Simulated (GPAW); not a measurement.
**InP (F-43m): one start, several treatments of the self-energy**

Wanted: the gap of InP (F-43m) under several approximations, with cost.

Main program and level: GPAW 26.7.0; PBE and many-body steps on it, plane waves.

The database entry behind the starting cell differs from later determinations by our own check (0.1 to 0.3 % short, probably kX units), so it need not match the best structure at ambient conditions.

## (1) Starting point

Symmetry: F-43m, No. 216, cubic system. Conventional cell: a = 5.861 Å, b = 5.861 Å, c = 5.861 Å, α = 90.00°, β = 90.00°, γ = 90.00°. Nearest to In lie 4 P at 2.54 Å. Nearest to P lie 4 In at 2.54 Å. Farther neighbours are not listed.

Coordinates:

```xyz
2
Lattice="0.0000 2.9305 2.9305 2.9305 0.0000 2.9305 2.9305 2.9305 0.0000" Properties=species:S:1:pos:R:3 pbc="T T T"
In    0.0000    0.0000    0.0000
P     1.4652    1.4652    1.4652
```

The cell and positions come from the Crystallography Open Database and are kept as given unless a step says otherwise.

## (2) Empty states on the mesh, 6×6×6 mesh, 219 bands

This step: GPAW 26.7.0; DFT, PBE, plane waves, PAW.

The sums over transitions need many empty states on a uniform mesh; this step solves for them.

File run.py:

```python
import json
import numpy as np
from gpaw.mpi import world
from gpaw import GPAW

calc = GPAW('gs.gpw').fixed_density(kpts={'size': (6, 6, 6), 'gamma': True},
    parallel={'domain': 1, 'band': 1},
    txt='nscf.txt')
calc.diagonalize_full_hamiltonian(nbands=219)
calc.write('full.gpw', mode='all')
res = {}
kpts = calc.get_ibz_k_points()
res['kpts'] = kpts
res['eigenvalues'] = [calc.get_eigenvalues(kpt=k) for k in range(len(kpts))]
res['n_electrons'] = calc.get_number_of_electrons()

if world.rank == 0:
    with open('result.json', 'w') as f:
        json.dump(res, f, default=lambda x: x.tolist())
```

Started as:

```
> mpirun -n 4 gpaw python run.py
```

Numbers of over 12 decimals in the logs are rounded to 6 here.

Log:

```text
Diagonalizing LCAO Hamiltonian
Converting LCAO to pw mode
convergence criteria:
- Maximum integral of absolute [eigenst]ate change: 4e-08 eV^2 / valence electron
maximum number of iterations: 100

SCF iterations
|iter     |     time |      energy | eigst |  dens |
|iter:   1|  |             | +0.99 |       |
|iter:   2|  |             | -0.59 |       |
|iter:   3|  |             | -1.83 |       |
[...]
|iter:   7|  |             | -5.84 |       |
|iter:   8|  |             | -6.86 |       |
|iter:   9|  |             | -7.62c|       |
SCF steps: 9
  __  _  _
 | _ |_)|_||  |
 |__||  | ||/\| - 26.7.0

Input parameters:
  mode=PW(ecut=450.000000),
  convergence={'density': 1e-06, 'bands': -3},
  gpts=array([21, 21, 21]),
  kpts=MonkhorstPack(size=(6, 6, 6), gamma=True),
  maxiter=100,
  nbands=16,
  occupations=Occupations(name='fermi-dirac', width=0.001, fixmagmom=False),
  parallel={'domain': 1, 'band': 1},
  xc=XC(name='PBE')
Matrix size: 1092x1092
# Writing to full.gpw (mode='all')
  [... matrices ...]

timing:  # [seconds]
  Total: 7.220  # ━━━━━━━━━━━━━━━━━━━━━━━━━━━━━━━━━━━━━━━━━━━━━━━━━━━━━━━━━━━
```

Wall time 11 s (4 MPI ranks of Arm Neoverse V1, shared host); peak memory 1.2 GiB; 44 s of CPU time.

Numbers from this step:

```yaml
gap: 0.7081 eV
k_of_the_valence_top: 0, 0, 0
k_of_the_conduction_bottom: 0, 0, 0
least_direct_gap: 0.7081 eV
k_points_computed: 16
lowest_point_of_the_top_converged_band_above_the_valence_top: 139.6130 eV
```

On this mesh the gap is 0.708 eV.

## (3) G0W0, Godby-Needs plasmon pole

G0W0 replaces the xc potential by the self-energy, built once from these orbitals. Only a window of levels is corrected, while the sums run over the empty bands that the input names.

This step: G0W0 with a vertex from the rALDA kernel on PBE, plane waves, PAW.

File run.py:

```python
import json
import numpy as np
from gpaw.mpi import world
from gpaw.response.g0w0 import G0W0

gw = G0W0('full.gpw',
    filename='gw',
    kpts=[0],
    bands=(7, 11),
    ecut=150,
    nbands=209,
    integrate_gamma='WS',
    ppa=True,
    xc='rALDA',
    fxc_mode=None,
    fxc_modes=['GWP', 'GWS', 'GWG'],
    do_GW_too=True)
gw.calculate()
res = {mode: {k: v for k, v in r.items() if k != 'sigma_eskwn'}
       for mode, r in gw.all_results.items()}

if world.rank == 0:
    with open('result.json', 'w') as f:
        json.dump(res, f, default=lambda x: x.tolist())
```

Started as:

```
> mpirun -n 4 gpaw python run.py
```

Log:

```text
Using integrator: PointIntegrator
FrequencyGridDescriptor(from 0.000+0.000j to 0.000+27.211j eV, 2 points)
Nonperiodic BCs:  [False False False]
Using integrator: PointIntegrator
FrequencyGridDescriptor(from 0.000+0.000j to 0.000+27.211j eV, 2 points)
Nonperiodic BCs:  [False False False]
  ___  _ _ _
 |   || | | |
 | | || | | |
 |__ ||_____|
 |___|

BZ k-points: Symmetries present (total): 24

  [... matrices ...]
216 k-points: 6 x 6 x 6 Monkhorst-Pack grid + [1/12,1/12,1/12]
16 k-points in the irreducible part of the Brillouin zone
       k-points in crystal coordinates                weights
   0:     0.00000000    0.00000000    0.00000000          1/216
   1:     0.16666667    0.16666667    0.00000000          6/216
   2:     0.16666667    0.16666667    0.16666667          8/216
   3:     0.33333333    0.16666667    0.16666667         12/216
   4:     0.33333333    0.33333333   -0.33333333         12/216
   5:     0.33333333    0.33333333    0.00000000          6/216
   6:     0.33333333    0.33333333    0.16666667         24/216
   7:     0.33333333    0.33333333    0.33333333          8/216
   8:     0.50000000    0.33333333   -0.33333333         24/216
   9:     0.50000000    0.33333333   -0.16666667         12/216
          ...
  15:     0.50000000    0.50000000    0.50000000          4/216

Distributing spins, k-points and bands (1 x 1 x 4) over 4 processes
Number of blocks: 1

Quasi particle states:
k-points (IBZ indices): [0]
Band range: (7, 11)
  [... matrices ...]
Computational parameters:
Plane wave cut-off: 150 eV
Number of bands: 209
Coulomb cutoff: None
Broadening: 0.1 eV

fxc modes: GW, GWG, GWP, GWS
Kernel: rALDA
Using Godby-Needs plasmon-pole approximation:
  Fitting energy: i*E0, E0 = 1.000 Hartree
Summing all q:

Calculating screened Coulomb potential
No Coulomb truncation
FrequencyGridDescriptor(from 0.000+0.000j to 0.000+27.211j eV, 2 points)
Removing empty qpoint cache files...

Calculating chi0 body with:
    Ground state adapter containing:
    Number of spins: 1
    Number of kpoints: 216
    Number of irreducible kpoints: 16
    Number of completely occupied states: 9
    Number of partially occupied states: 9
    Occupied states memory: 1.271805 M / cpu

    Linear response parametrization:
    q_c: [1.3877787807814457e-17, 1.3877787807814457e-17, 1.3877787807814457e-17]
    Number of frequency points: 2
    Planewave cutoff: 150.0
    Number of bands: 209
    Number of planewaves: 181
    Broadening (eta): 1e-06
    comm.size: 4
    kncomm.size: 4
    blockcomm.size: 1

    Memory estimate of potentially large arrays:
        chi0_wGG: 0.999786 M / cpu
Integrating chi0 body.

Symmetries of q_c:
    Direct symmetries (Uq -> q): 24
    Indirect symmetries (TUq -> q): 24
In total 48 allowed symmetries.

  [... matrices ...]
16 groups of equivalent kpoints. 92.592593% reduction.

Integral kind: response function
Integrating chi0 head and wings.

Symmetries of q_c:
    Direct symmetries (Uq -> q): 24
    Indirect symmetries (TUq -> q): 24
In total 48 allowed symmetries.

  [... matrices ...]
16 groups of equivalent kpoints. 92.592593% reduction.

Integral kind: response function wings
Calculating rALDA kernel at 150.0 eV cutoff
q point 0 complete
q point 1 complete
q point 2 complete
q point 3 complete
q point 4 complete
q point 5 complete
q point 6 complete
q point 7 complete
q point 8 complete
q point 9 complete
q point 10 complete
[... the further q-points ...]

Results:
f:      Occupation numbers
eps:     KS-eigenvalues [eV]
vxc:     KS vxc [eV]
exx:     Exact exchange [eV]
sigma:   Self-energies [eV]
dsigma:  Self-energy derivatives
Z:       Renormalization factors
qp:      QP-energies [eV]

k-point 0 (0): (0.000, 0.000, 0.000)                GWP
band       f     eps     vxc     exx   sigma  dsigma       Z      qp
                                                                  GWP
   7   1.000   4.919 -15.136 -16.678   0.787  -0.304   0.767   4.340
   8   1.000   4.919 -15.136 -16.678   0.787  -0.304   0.767   4.340
   9   0.000   5.627 -14.063 -10.390  -3.661  -0.277   0.783   5.636
  10   0.000   8.984 -11.569  -7.135  -4.408  -0.273   0.785   9.004
                                                                  GWS
   7   1.000   4.919 -15.136 -16.678   1.400  -0.257   0.795   4.806
   8   1.000   4.919 -15.136 -16.678   1.400  -0.257   0.795   4.806
[...]
GWG
[...]
GW
[...]
8   1.000   4.919 -15.136 -16.678   0.872  -0.285   0.778   4.398
   9   0.000   5.627 -14.063 -10.390  -3.519  -0.261   0.793   5.748
  10   0.000   8.984 -11.569  -7.135  -4.228  -0.259   0.794   9.147
```

Run time: 9.5 min. Hardware: 4 MPI ranks; peak memory 3.4 GiB; 38 min of CPU time.

Numbers from this step:

- gap with the vertex in the polarisability: 1.296 eV
- gap with the vertex in the self-energy: 1.399 eV
- gap with the vertex in both: 1.342 eV
- G0W0 gap on the points computed: 1.351 eV
- least direct G0W0 gap on the computed points: 1.351 eV
- Z at the valence top: 0.7780
- Z at the conduction bottom: 0.7933
- starting gap on the mesh: 0.7081 eV
- k of the valence top: 0, 0, 0
- k of the conduction bottom: 0, 0, 0

The gap on the mesh goes from 0.71 eV to 1.35 eV, a correction of +0.64 eV.

## (4) G0W0 with rALDA vertex

run.py, as its differences from that of step 3:

```diff
@@ -9,4 +9,4 @@
     bands=(7, 11),
-    ecut=150,
-    nbands=209,
+    ecut=90,
+    nbands=97,
     integrate_gamma='WS',
@@ -14,5 +14,3 @@
     xc='rALDA',
-    fxc_mode=None,
-    fxc_modes=['GWP', 'GWS', 'GWG'],
-    do_GW_too=True)
+    fxc_mode='GWG')
 gw.calculate()
```

Started as:

```
> mpirun -n 4 gpaw python run.py
```

Log:

```text
Using integrator: PointIntegrator
FrequencyGridDescriptor(from 0.000+0.000j to 0.000+27.211j eV, 2 points)
Nonperiodic BCs:  [False False False]
Using integrator: PointIntegrator
FrequencyGridDescriptor(from 0.000+0.000j to 0.000+27.211j eV, 2 points)
Nonperiodic BCs:  [False False False]
  ___  _ _ _
 |   || | | |
 | | || | | |
 |__ ||_____|
 |___|

BZ k-points: Symmetries present (total): 24

  [... matrices ...]
216 k-points: 6 x 6 x 6 Monkhorst-Pack grid + [1/12,1/12,1/12]
16 k-points in the irreducible part of the Brillouin zone
       k-points in crystal coordinates                weights
   0:     0.00000000    0.00000000    0.00000000          1/216
   1:     0.16666667    0.16666667    0.00000000          6/216
   2:     0.16666667    0.16666667    0.16666667          8/216
[...]
9:     0.50000000    0.33333333   -0.16666667         12/216
          ...
  15:     0.50000000    0.50000000    0.50000000          4/216

Distributing spins, k-points and bands (1 x 1 x 4) over 4 processes
Number of blocks: 1

Quasi particle states:
k-points (IBZ indices): [0]
Band range: (7, 11)
  [... matrices ...]
Computational parameters:
Plane wave cut-off: 90 eV
Number of bands: 97
Coulomb cutoff: None
Broadening: 0.1 eV

fxc modes: GWG
Kernel: rALDA
Using Godby-Needs plasmon-pole approximation:
  Fitting energy: i*E0, E0 = 1.000 Hartree
Summing all q:

Calculating screened Coulomb potential
No Coulomb truncation
FrequencyGridDescriptor(from 0.000+0.000j to 0.000+27.211j eV, 2 points)
Removing empty qpoint cache files...

Calculating chi0 body with:
    Ground state adapter containing:
    Number of spins: 1
    Number of kpoints: 216
    Number of irreducible kpoints: 16
    Number of completely occupied states: 9
    Number of partially occupied states: 9
    Occupied states memory: 1.271805 M / cpu

    Linear response parametrization:
    q_c: [1.3877787807814457e-17, 1.3877787807814457e-17, 1.3877787807814457e-17]
    Number of frequency points: 2
    Planewave cutoff: 90.0
    Number of bands: 97
    Number of planewaves: 113
    Broadening (eta): 1e-06
    comm.size: 4
    kncomm.size: 4
    blockcomm.size: 1

    Memory estimate of potentially large arrays:
        chi0_wGG: 0.389679 M / cpu
Integrating chi0 body.

Symmetries of q_c:
    Direct symmetries (Uq -> q): 24
    Indirect symmetries (TUq -> q): 24
In total 48 allowed symmetries.

  [... matrices ...]
16 groups of equivalent kpoints. 92.592593% reduction.

Integral kind: response function
Integrating chi0 head and wings.

Symmetries of q_c:
    Direct symmetries (Uq -> q): 24
    Indirect symmetries (TUq -> q): 24
In total 48 allowed symmetries.

  [... matrices ...]
16 groups of equivalent kpoints. 92.592593% reduction.

Integral kind: response function wings
Calculating rALDA kernel at 90.0 eV cutoff
q point 0 complete
q point 1 complete
q point 2 complete
[...]
q point 9 complete
q point 10 complete
[... the further q-points ...]

Results:
f:      Occupation numbers
eps:     KS-eigenvalues [eV]
vxc:     KS vxc [eV]
exx:     Exact exchange [eV]
sigma:   Self-energies [eV]
dsigma:  Self-energy derivatives
Z:       Renormalization factors
qp:      QP-energies [eV]

k-point 0 (0): (0.000, 0.000, 0.000)                GWG
band       f     eps     vxc     exx   sigma  dsigma       Z      qp
                                                                  GWG
   7   1.000   4.919 -15.136 -16.678   1.453  -0.271   0.787   4.848
   8   1.000   4.919 -15.136 -16.678   1.453  -0.271   0.787   4.848
   9   0.000   5.627 -14.063 -10.390  -2.929  -0.245   0.803   6.224
  10   0.000   8.984 -11.569  -7.135  -3.620  -0.244   0.804   9.638
```

It took 2.2 min on 4 MPI ranks; peak memory 1.9 GiB; 8.8 min of CPU time.

This step gave:

```yaml
quasiparticle_gap_on_the_points_computed: 1.376 eV
least_direct_quasiparticle_gap_on_the_computed_points: 1.376 eV
z_at_the_valence_top: 0.7866
z_at_the_conduction_bottom: 0.8030
starting_gap_on_the_mesh: 0.7081 eV
k_of_the_valence_top: 0, 0, 0
k_of_the_conduction_bottom: 0, 0, 0
```

Against G0W0 in GPAW (6×6×6 mesh, 209 bands, screening to 150 eV, Godby-Needs plasmon pole), the gap moves by +0.025 eV.

## (5) The runs together

Times are wall times on 4 MPI ranks of Arm Neoverse V1, shared host, good to a factor of about two.

```csv
run,mesh,bands,screening cutoff (eV),DFT gap (eV),gap on the mesh (eV),direct (eV),time
"G0W0, Godby-Needs plasmon pole",6×6×6,209,150,0.708,1.351,1.351,9.5 min
G0W0 with rALDA vertex,6×6×6,97,90,0.708,1.376,1.376,2.2 min
```

## (6) Outcome

```
G0W0, Godby-Needs plasmon pole : 1.351 eV
G0W0 with rALDA vertex         : 1.376 eV
known limits                   : not at the basis limit; no spin-orbit coupling
```

What this shows: G0W0 with rALDA vertex: +0.025 eV against G0W0, Godby-Needs plasmon pole, at other bands or cutoff, so not like for like. With the rALDA kernel as a vertex the gap is 1.30 eV (in the polarisability), 1.40 eV (in the self-energy) and 1.34 eV (in both), against 1.35 eV without. Bands and cutoff are finite, so the gap is not at the basis limit. The miss can reach some tenths of an eV and take either sign; the mesh is an error of its own. These stock PAW sets were not made for GW. In the G0W0 runs levels were corrected at 1 k point alone, so a gap called «on the mesh» is the least over those, and an edge elsewhere would be missed. The many-body steps are scalar-relativistic: spin-orbit coupling is not in them.

[Paths, hosts, dates, memory and timing lines, banners, echoed tables and standing remarks are left out of the program output.]

[Logs are printed without paths, hosts, clocks, repeated set-up lines and the standing remarks that a program may print on its own settings, such as how far it seeks lower states.]

[Runs of the session that timed out or met a known fault of the program may be left out.]

[Hosts, paths, dates, database ids (printed as entryN), source tags and the programs' standing remarks are cut or masked in the printed files.]
